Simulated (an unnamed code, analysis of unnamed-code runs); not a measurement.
# Preparing SiC (P6_3mc) as a host crystal

Before any defect goes in: SiC (P6_3mc) at rest, and how it screens a charge.

Main program and level: unnamed code; plane-wave PAW DFT, LDA; relaxation of the host's cell and atoms, in the first sound run; inputs show where later runs differ.

## (1) The starting structure

The structure is hexagonal, space group P6_3mc (No. 186). Conventional cell: a = 3.078 Å, b = 3.078 Å, c = 10.076 Å, α = 90.00°, β = 90.00°, γ = 120.00°. Si has 4 C at 1.88 to 1.89 Å nearest. Nearest to Si lie 4 C at 1.89 Å. Nearest to C lie 4 Si at 1.89 Å. C has 4 Si at 1.88 to 1.89 Å nearest. Farther neighbours are not listed.

## (2) Host cell relaxation

Lattice and positions are set free, within the symmetry that the program keeps.

The input, cell/input.yaml:

```yaml
crystal:
  lattice:
    - [3.0780679, 0.0, 0.0]
    - [-1.539034, 2.665685, 0.0]
    - [0.0, 0.0, 10.0759466]
  atoms:
    - { symbol: Si, position: [0.0, 0.0, 0.4998397] }
    - { symbol: Si, position: [0.33333333, 0.66666667, 0.2499116] }
    - { symbol: Si, position: [0.66666667, 0.33333333, 0.7499116] }
    - { symbol: Si, position: [0.0, 0.0, 0.9998397] }
    - { symbol: C, position: [0.0, 0.0, 0.1873034] }
    - { symbol: C, position: [0.0, 0.0, 0.6873034] }
    - { symbol: C, position: [0.33333333, 0.66666667, 0.4379453] }
    - { symbol: C, position: [0.66666667, 0.33333333, 0.9379453] }
basis:
  ecutwfc: 420
  xc_grid: 2
hamiltonian:
  xc: lda
kpoints:
  mp_grid: { grid: [10, 10, 3] }
scf:
  occupations: { method: fixed }
  max_iter: 100
relax:
  f_tol: 0.005
  max_steps: 60
  cell: {}
output:
  forces: true
  stress: true
checkpoint:
  write: "../cell.run"
  compress: false
  write_wavefunctions: false
  write_every: 100000
```

On the command line:

```
dft run input.yaml --threads 12 --pin off --max-ram 56524MiB --backend cuda --events-out ev --progress --plain --runs-dir out --max-vram 78GiB
```

Numbers of over 12 decimals in the logs are rounded to 6 here.

Output:

```text
Engine: dft, aarch64-unknown-linux-gnu
[...]
Pseudopotential: Si, paw, valence charge 4, recommended cutoff 420 eV (normal), Si.paw
Pseudopotential: C, paw, valence charge 4, recommended cutoff 420 eV (normal), C.paw
Functional definition: SPW92
[...]
Crystal: 8 atoms, lattice volume = 82.675 Å³
Basis set: ecut = 420 eV, 1605 PW (Γ), exchange–correlation on 48×48×144 points (8 copies of the dense FFT grid, shifted against one another)
Bands: 24, of which v1, the nominal top of the filled ones, is band 16 counted from 1 (15 counted from 0)
[...]
Space group: P63mc (ITA 186), of the structure as read, at distance tolerance 4.4e-5 Å
k-points: 28 of 300 (time reversal used)
[...]
Functional: x = slater, c = lda
SCF iter   1: F=—  HF=-3408.808437 eV  |F-HF|=—  |Δ(HF+E_count)|=         —  Δρ=7.80e-3  dr2=5.33e-2  ethr=1.77e-3  ⟨swp⟩=4.4  Hψ=3206  notcnv=0  defer=162
[...]
SCF 7 converged in 3 iterations: F = -3408.812940 eV  dr2 = 4.25e-11
relax step   7: F+E_penalty+E_count = -3408.81294015 eV  Δ(F+E_penalty+E_count) = +2.997e-5 eV  max|allowed force component| = 5.552e-4 eV/Å  Δτ_max = 0.0000 Å  P = -0.001 GPa  Ω = 81.106 Å³  stress o [...]
basis re-selected at this cell: Δ(F+E_penalty+E_count) = +2.997e-5 eV, ΔP = -0.000 GPa vs the last step (what re-selecting the basis moved, of the pressure what is left beyond the Pulay correction tha [...]
SCF converged after 3 iterations
Free energy (F): -3408.812940 eV
[...]
Fermi energy:    9.567180 eV
--- Per-component energies (eV) ---
[...]
--- Forces (eV/Å), atoms counted from 1 ---
[...]
--- Stress (GPa, compression-positive) ---
       -0.000160      -0.000000       0.000000
       -0.000000      -0.000160       0.000000
        0.000000       0.000000      -0.003523
  P = ⅓ Tr σ = -0.0013 GPa (-0.013 kbar)
--- Band table (eV; the first three rows and the last of 28) ---
[...]
--- Relaxed structure (5 steps of the walk, 5 accepted, 2 SCFs on fresh bases) ---
[...]
```

It took 3.6 s on 1 × NVIDIA GB200 with 12 threads of Arm Neoverse V2, shared host; peak memory 1.1 GiB.

Relaxation path:

| step | energy less that of the first step (eV) | largest force component (eV/Å) | pressure (GPa) | volume (Å³) |
| --- | --- | --- | --- | --- |
| 1 | 0.0000 | 0.0078 | -4.25 | 82.67 |
| 2 | -0.0186 | 0.0041 | -1.97 | 81.83 |
| 3 | -0.0247 | 0.0010 | 0.05 | 81.11 |
| 4 | -0.0246 | 0.0008 | 0.00 | 81.13 |
| 5 | -0.0210 | 0.0008 | -0.07 | 81.13 |
| 6 | -0.0210 | 0.0006 | 0.00 | 81.11 |
| 7* | -0.0210 | 0.0006 | 0.00 | 81.11 |

Relaxation steps marked * repeat the geometry before them on a plane-wave basis chosen anew for their cell, so energy and pressure can jump there. The log counts 2 steps on a newly chosen plane-wave basis, not all of them marked here; energy and pressure can jump at such steps.

| conventional cell, symmetrised | before | after | change |
| --- | --- | --- | --- |
| a (Å) | 3.078 | 3.058 | -0.6 % |
| b (Å) | 3.078 | 3.058 | -0.6 % |
| c (Å) | 10.076 | 10.012 | -0.6 % |
| volume (Å³/atom) | 10.33 | 10.14 | -1.9 % |

Numbers from this step:

| Item | Value |
| --- | --- |
| pressure | -0.001281 GPa |

The relaxation ends with a largest force component of 5.6e-4 eV/Å and a pressure of 0.00 GPa.

## (3) Dielectric tensors of the host

The response to a uniform electric field gives the electronic dielectric tensor.

This step: plane-wave PAW DFPT, PBEsol; dielectric tensors, Born charges and zone-centre modes of the host (unnamed code).

The input, eps/input.yaml:

```yaml
crystal:
  lattice:
    - [3.0584283898, 2.87e-08, 0.0]
    - [-1.5292142197, 2.6486766669, 0.0]
    - [0.0, 0.0, 10.0120881687]
  atoms:
    - { symbol: Si, position: [0.0, 0.0, 0.4998474422] }
    - { symbol: Si, position: [0.3333333333, 0.6666666667, 0.2499062242] }
    - { symbol: Si, position: [0.6666666667, 0.3333333333, 0.7499062242] }
    - { symbol: Si, position: [0.0, 0.0, 0.9998474422] }
    - { symbol: C, position: [0.0, 0.0, 0.1873024969] }
    - { symbol: C, position: [0.0, 0.0, 0.6873024969] }
    - { symbol: C, position: [0.3333333333, 0.6666666667, 0.4379438368] }
    - { symbol: C, position: [0.6666666667, 0.3333333333, 0.9379438368] }
basis:
  ecutwfc: 420
hamiltonian:
  xc: pbesol
kpoints:
  mp_grid: { grid: [9, 9, 3] }
scf:
  occupations: { method: fixed }
  max_iter: 100
phonons:
  method: dfpt
  dielectric: true
  rigid_motions: translations
```

Output:

```text
[...]
Crystal: 8 atoms, lattice volume = 81.106 Å³
Basis set: ecut = 420 eV, 1569 PW (Γ), exchange–correlation on 48×48×144 points (8 copies of the dense FFT grid, shifted against one another)
Bands: 24, of which v1, the nominal top of the filled ones, is band 16 counted from 1 (15 counted from 0)
[...]
k-points: 70 of 243 (irreducible under 2 space group operations, time reversal used)
[...]
SCF iter   1: F=—  HF=-3474.834676 eV  |F-HF|=—  |Δ(HF+E_count)|=         —  Δρ=8.45e-3  dr2=6.96e-2  ethr=1.77e-3  ⟨swp⟩=4.3  Hψ=7735  notcnv=0  defer=395
[...]
SCF iter   2: F=—  HF=-3474.814790 eV  |F-HF|=—  |Δ(HF+E_count)|=   1.99e-2  Δρ=2.35e-3  dr2=3.45e-3  ethr=2.18e-4  ⟨swp⟩=2.4  Hψ=3273  notcnv=0  defer=418
[...]
SCF iter   9: F=-3474.813866 eV  HF=-3474.813866 eV  |F-HF|=1.36e-12  |Δ(HF+E_count)|=  6.84e-10  Δρ=1.16e-7  dr2=7.12e-12  ethr=1.00e-12  ⟨swp⟩=11.0  Hψ=12007  notcnv=0
SCF 1 converged in 9 iterations: F = -3474.813866 eV  dr2 = 7.12e-12
[...]
SCF 1 converged in 3 iterations: F = -3474.801142 eV  dr2 = 2.66e-8
[...]
SCF converged after 9 iterations
[...]
```

The job ended after 15 s (1 × NVIDIA GB200 with 12 threads; peak memory 2 GiB).

Electronic dielectric tensor:

```
7.04 0.00 0.00
0.00 7.04 0.00
0.00 0.00 7.36
```

Static dielectric tensor:

```
10.31  0.00  0.00
 0.00 10.31  0.00
 0.00  0.00 11.01
```

The principal values of the electronic dielectric tensor are 7.04, 7.04 and 7.36. The principal values of the static dielectric tensor are 10.31, 10.31 and 11.01.

## (4) Primitive cell on a dense mesh

A dense mesh gives the host's converged energy, against which the supercell's sampling is tested.

This step: plane-wave PAW DFT, LDA; single point of the host's primitive cell on a dense mesh (unnamed code).

dense/input.yaml, as its differences from eps/input.yaml of step 3:

```diff
@@ -16,12 +16,9 @@
   ecutwfc: 420
+  xc_grid: 2
 hamiltonian:
-  xc: pbesol
+  xc: lda
 kpoints:
-  mp_grid: { grid: [9, 9, 3] }
+  mp_grid: { grid: [10, 10, 3] }
 scf:
-  occupations: { method: fixed }
-  max_iter: 100
-phonons:
-  method: dfpt
-  dielectric: true
-  rigid_motions: translations
+  occupations: { method: fermi_dirac, width: 0.01 }
+  max_iter: 80
```

Output:

```text
[...]
Crystal: 8 atoms, lattice volume = 81.106 Å³
Basis set: ecut = 420 eV, 1569 PW (Γ), exchange–correlation on 48×48×144 points (8 copies of the dense FFT grid, shifted against one another)
Bands: 24, of which v1, the nominal top of the filled ones, is band 16 counted from 1 (15 counted from 0)
[...]
k-points: 28 of 300 (time reversal used)
[...]
SCF iter   2: F=—  HF=-3408.813692 eV  |F-HF|=—  |Δ(HF+E_count)|=   1.46e-2  Δρ=2.76e-3  dr2=2.64e-3  ethr=1.59e-4  ⟨swp⟩=2.8  Hψ=1382  notcnv=0  defer=112
[...]
automatic band count: iteration 3 solves 20 bands in place of 24: the levels show a gap, and the empty bands left out lie too high to hold charge; the band table lists the bands solved (type scf.n_ext [...]
[...]
SCF iter   5: F=—  HF=-3408.812940 eV  |F-HF|=—  |Δ(HF+E_count)|=   1.35e-5  Δρ=2.19e-5  dr2=4.60e-7  ethr=2.48e-8  ⟨swp⟩=2.0  Hψ=892  notcnv=0
SCF iter   6: F=-3408.812940 eV  HF=-3408.812940 eV  |F-HF|=6.12e-9  |Δ(HF+E_count)|=   4.47e-8  Δρ=7.08e-6  dr2=2.93e-8  ethr=3.13e-10  ⟨swp⟩=3.0  Hψ=1332  notcnv=0
SCF 1 converged in 6 iterations: F = -3408.812940 eV  dr2 = 2.93e-8
[...]
SCF converged after 6 iterations
Free energy (F): -3408.812940 eV
[...]
Fermi energy:    10.656681 eV
[...]
```

Run time: 1.2 s. Hardware: 1 × NVIDIA GB200 with 12 threads; peak memory 0.98 GiB; 1.5 s of CPU time.

## (5) Self-consistent run

This step: plane-wave PAW DFT, LDA; single point of the defect-free supercell, a test of its k-points (unnamed code).

System of this step: SiC (P6_3mc). The cell holds 256 atoms: 128 Si and 128 C. Cell: a = 12.234 Å, b = 12.234 Å, c = 20.024 Å, α = 90.0°, β = 90.0°, γ = 120.0°.

The input, pristine.sampling/input.yaml:

```yaml
crystal:
  lattice:
    - [12.2337135593, 1.147e-07, 0.0]
    - [-6.116856879, 10.5947066676, 0.0]
    - [0.0, 0.0, 20.0241763374]
  atoms:
    - { symbol: Si, position: [0.0, 0.0, 0.2499237211] }
    - { symbol: Si, position: [0.0833333333, 0.1666666667, 0.1249531121] }
    - { symbol: Si, position: [0.1666666667, 0.0833333333, 0.3749531121] }
    - { symbol: Si, position: [0.0, 0.0, 0.4999237211] }
    - { symbol: C, position: [0.0, 0.0, 0.0936512484] }
    - { symbol: C, position: [0.0, 0.0, 0.3436512484] }
    - { symbol: C, position: [0.0833333333, 0.1666666667, 0.2189719184] }
    - { symbol: C, position: [0.1666666667, 0.0833333333, 0.4689719184] }
    - { symbol: Si, position: [0.0, 0.0, 0.7499237211] }
    - { symbol: Si, position: [0.0833333333, 0.1666666667, 0.6249531121] }
    - { symbol: Si, position: [0.1666666667, 0.0833333333, 0.8749531121] }
    - { symbol: Si, position: [0.0, 0.0, 0.9999237211] }
    - { symbol: C, position: [0.0, 0.0, 0.5936512485] }
    - { symbol: C, position: [0.0, 0.0, 0.8436512485] }
    - { symbol: C, position: [0.0833333333, 0.1666666667, 0.7189719184] }
    - { symbol: C, position: [0.1666666667, 0.0833333333, 0.9689719184] }
    - { symbol: Si, position: [0.0, 0.25, 0.2499237211] }
    - { symbol: Si, position: [0.0833333333, 0.4166666667, 0.1249531121] }
    - { symbol: Si, position: [0.1666666667, 0.3333333333, 0.3749531121] }
    - { symbol: Si, position: [0.0, 0.25, 0.4999237211] }
    - { symbol: C, position: [0.0, 0.25, 0.0936512484] }
    - { symbol: C, position: [0.0, 0.25, 0.3436512484] }
    - { symbol: C, position: [0.0833333333, 0.4166666667, 0.2189719184] }
    - { symbol: C, position: [0.1666666667, 0.3333333333, 0.4689719184] }
    - { symbol: Si, position: [0.0, 0.25, 0.7499237211] }
    - { symbol: Si, position: [0.0833333333, 0.4166666667, 0.6249531121] }
    - { symbol: Si, position: [0.1666666667, 0.3333333333, 0.8749531121] }
    - { symbol: Si, position: [0.0, 0.25, 0.9999237211] }
    - { symbol: C, position: [0.0, 0.25, 0.5936512485] }
    - { symbol: C, position: [0.0, 0.25, 0.8436512485] }
[... 220 atom lines left out ...]
    - { symbol: Si, position: [0.9166666667, 0.8333333333, 0.8749531121] }
    - { symbol: Si, position: [0.75, 0.75, 0.9999237211] }
    - { symbol: C, position: [0.75, 0.75, 0.5936512485] }
    - { symbol: C, position: [0.75, 0.75, 0.8436512485] }
    - { symbol: C, position: [0.8333333333, 0.9166666667, 0.7189719184] }
    - { symbol: C, position: [0.9166666667, 0.8333333333, 0.9689719184] }
basis:
  ecutwfc: 420
  xc_grid: 2
hamiltonian:
  xc: lda
kpoints:
  mp_grid: { grid: [1, 1, 1] }
scf:
  occupations: { method: fermi_dirac, width: 0.01 }
  max_iter: 80
```

Output:

```text
[...]
Crystal: 256 atoms, lattice volume = 2595.386 Å³
Basis set: ecut = 420 eV, 50773 PW (Γ), exchange–correlation on 180×180×270 points (8 copies of the dense FFT grid, shifted against one another)
Bands: 768, of which v1, the nominal top of the filled ones, is band 512 counted from 1 (511 counted from 0)
[...]
k-points: 1
[...]
SCF iter   2: F=—  HF=-109073.635619 eV  |F-HF|=—  |Δ(HF+E_count)|=   2.26e-1  Δρ=3.31e-3  dr2=1.89e-1  ethr=8.64e-5  ⟨swp⟩=3.0  Hψ=1280  notcnv=0  defer=218
[...]
SCF iter   5: F=—  HF=-109073.575661 eV  |F-HF|=—  |Δ(HF+E_count)|=   3.23e-3  Δρ=1.50e-5  dr2=1.08e-5  ethr=6.78e-9  ⟨swp⟩=2.0  Hψ=1030  notcnv=0  defer=75
SCF iter   6: F=-109073.575658 eV  HF=-109073.575659 eV  |F-HF|=2.75e-7  |Δ(HF+E_count)|=   2.45e-6  Δρ=3.22e-6  dr2=4.39e-7  ethr=9.77e-11  ⟨swp⟩=2.0  Hψ=1604  notcnv=0
SCF 1 converged in 6 iterations: F = -109073.575658 eV  dr2 = 4.39e-7
[...]
SCF converged after 6 iterations
Free energy (F): -109073.575658 eV
[...]
Fermi energy:    10.675223 eV
[...]
```

Run time: 2.3 s. Hardware: 1 × NVIDIA GB200 with 12 threads; peak memory 1.4 GiB.

Numbers from this step:

```yaml
energy_over_dense_mesh: 0.03296 eV/atom
```

## (6) Defect free supercell relaxed from its symmetric sites

This cell, the one that will hold the defects, is built from the relaxed host. Its coarser k-points can move the atoms a little, so it is relaxed from the symmetric sites, as the reference for the test of stability.

This step: plane-wave PAW DFT, LDA; relaxation of the defect-free supercell from its symmetric sites (unnamed code).

pristine.symmetric/input.yaml, as its differences from pristine.sampling/input.yaml of step 5:

```diff
@@ -53 +53,12 @@
   max_iter: 80
+output:
+  forces: true
+relax:
+  f_tol: 0.01
+  max_steps: 60
+  escape_saddle: false
+checkpoint:
+  write: "../pristine.symmetric.run"
+  compress: false
+  write_wavefunctions: false
+  write_every: 100000
```

Output:

```text
[...]
Crystal: 256 atoms, lattice volume = 2595.386 Å³
Basis set: ecut = 420 eV, 50773 PW (Γ), exchange–correlation on 180×180×270 points (8 copies of the dense FFT grid, shifted against one another)
Bands: 768, of which v1, the nominal top of the filled ones, is band 512 counted from 1 (511 counted from 0)
[...]
k-points: 1
[...]
SCF 1 converged in 6 iterations: F = -109073.575658 eV  dr2 = 4.36e-7
[...]
relax step   1: F+E_penalty+E_count = -109073.57565849 eV  Δ(F+E_penalty+E_count) = +0.000e0 eV  max|allowed force component| = 4.411e-2 eV/Å  Δτ_max = 0.0000 Å  (6 SCF iters, dr2 threshold 2.50e-6 eV [...]
[...]
SCF iter   2: F=—  HF=-109073.578822 eV  |F-HF|=—  |Δ(HF+E_count)|=   1.47e-5  Δρ=4.74e-5  dr2=5.27e-5  ethr=2.20e-8  ⟨swp⟩=2.0  Hψ=743  notcnv=0  defer=250
[...]
SCF iter   6: F=-109073.578670 eV  HF=-109073.578670 eV  |F-HF|=1.46e-11  |Δ(HF+E_count)|=  1.31e-10  Δρ=3.26e-8  dr2=3.36e-11  ethr=1.00e-12  ⟨swp⟩=1.0  Hψ=1290  notcnv=0
[...]
SCF 3 converged in 6 iterations: F = -109073.580826 eV  dr2 = 2.67e-11
relax step   3: F+E_penalty+E_count = -109073.58082614 eV  Δ(F+E_penalty+E_count) = -2.157e-3 eV  max|allowed force component| = 1.978e-3 eV/Å  Δτ_max = 0.0007 Å  (6 SCF iters, accepted)
SCF converged after 6 iterations
[...]
```

The job ended after 5.4 s (1 × NVIDIA GB200 with 12 threads; peak memory 1.5 GiB).

Hardly anything moved in the relaxation; the energy changed by under 0.2 meV an atom.

## (7) Defect free supercell relaxed from displaced atoms

This step: plane-wave PAW DFT, LDA; relaxation of the defect-free supercell from random displacements, a test of the host's stability (unnamed code).

pristine.rattled/input.yaml, as its differences from pristine.symmetric/input.yaml of step 6:

```diff
@@ -57,6 +57,6 @@
   f_tol: 0.01
-  max_steps: 60
-  escape_saddle: false
+  max_steps: 120
+  random_displacement: { amplitude: 0.08, seed: 1647 }
 checkpoint:
-  write: "../pristine.symmetric.run"
+  write: "../pristine.rattled.run"
   compress: false
```

Output:

```text
[...]
Crystal: 256 atoms, lattice volume = 2595.386 Å³
Basis set: ecut = 420 eV, 50773 PW (Γ), exchange–correlation on 180×180×270 points (8 copies of the dense FFT grid, shifted against one another)
Bands: 768, of which v1, the nominal top of the filled ones, is band 512 counted from 1 (511 counted from 0)
[...]
k-points: 1
[...]
SCF 1 converged in 7 iterations: F = -109052.187989 eV  dr2 = 1.80e-7
[...]
relax step   1: F+E_penalty+E_count = -109052.18798927 eV  Δ(F+E_penalty+E_count) = +0.000e0 eV  max|allowed force component| = 4.242e0 eV/Å  Δτ_max = 0.0000 Å  (7 SCF iters, dr2 threshold 2.50e-6 eV, [...]
[...]
SCF iter   2: F=—  HF=-109068.437882 eV  |F-HF|=—  |Δ(HF+E_count)|=    1.44e0  Δρ=6.27e-3  dr2=1.17e0  ethr=5.20e-4  ⟨swp⟩=3.0  Hψ=915  notcnv=0  defer=250
[...]
SCF iter   6: F=-109068.056990 eV  HF=-109068.056992 eV  |F-HF|=1.84e-6  |Δ(HF+E_count)|=   1.02e-5  Δρ=5.99e-6  dr2=2.28e-6  ethr=5.06e-9  ⟨swp⟩=3.0  Hψ=1793  notcnv=0
[...]
SCF 6 converged in 6 iterations: F = -109073.580831 eV  dr2 = 6.25e-15
relax step   6: F+E_penalty+E_count = -109073.58083115 eV  Δ(F+E_penalty+E_count) = +2.779e-9 eV  max|allowed force component| = 1.328e-3 eV/Å  Δτ_max = 0.0000 Å  (6 SCF iters, accepted)
SCF converged after 6 iterations
[...]
```

It took 9 s on 1 × NVIDIA GB200 with 12 threads; peak memory 1.5 GiB; 23 s of CPU time.

Step by step:

| step | energy less that of the first step (eV) | largest force component (eV/Å) |
| --- | --- | --- |
| 1 | 0.0000 | 4.2419 |
| 2 | -15.8690 | 2.2554 |
| 3 | -21.3911 | 0.0402 |
| 4 | -21.3911 | 0.0404 |
| 5 | -21.3928 | 0.0013 |
| 6 | -21.3928 | 0.0013 |

The relaxation ends 84 meV an atom lower than the displaced start, with a largest force component of 0.0013 eV/Å.

## (8) What came out

```yaml
primitive_cell_vectors_lengths: 3.058, 3.058, 10.012 Å
electronic_dielectric_constant: principal values (7.04, 7.04, 7.36)
static_dielectric_constant: principal values (10.31, 10.31, 11.01)
gap_on_the_k_mesh_of_the_response_run_pbesol: 2.24 eV
supercell_relaxed_in_its_symmetry_less_the_displaced_and_relaxed_one: 0.000 eV
energy_an_atom_at_the_zone_centre_alone_less_that_on_the_dense_mesh: 0.033 eV
```

What this shows: Step 7: The energy fell by 21.393 eV from the randomly displaced start; the atoms end within 0.005 Å of the sites as typed, once the mean shift is taken out. The displaced cell ends within 0.01 eV of the symmetric one relaxed in its symmetry, so no lower structure shows in this supercell. The k-mesh can miss the band edges, so this gap is an upper bound at this level. All at zero temperature.

[Logs are printed without paths, hosts, clocks, repeated set-up lines and the standing remarks that a program may print on its own settings, such as how far it seeks lower states.]

[Hosts, paths, dates, database ids (printed as entryN), source tags and the programs' standing remarks are cut or masked in the printed files.]

[Runs of the host that timed out are not shown.]

[For some hosts the program warned that the k-mesh of the response run may be too coarse for force constants and the static dielectric constant; such warnings are not always shown.]
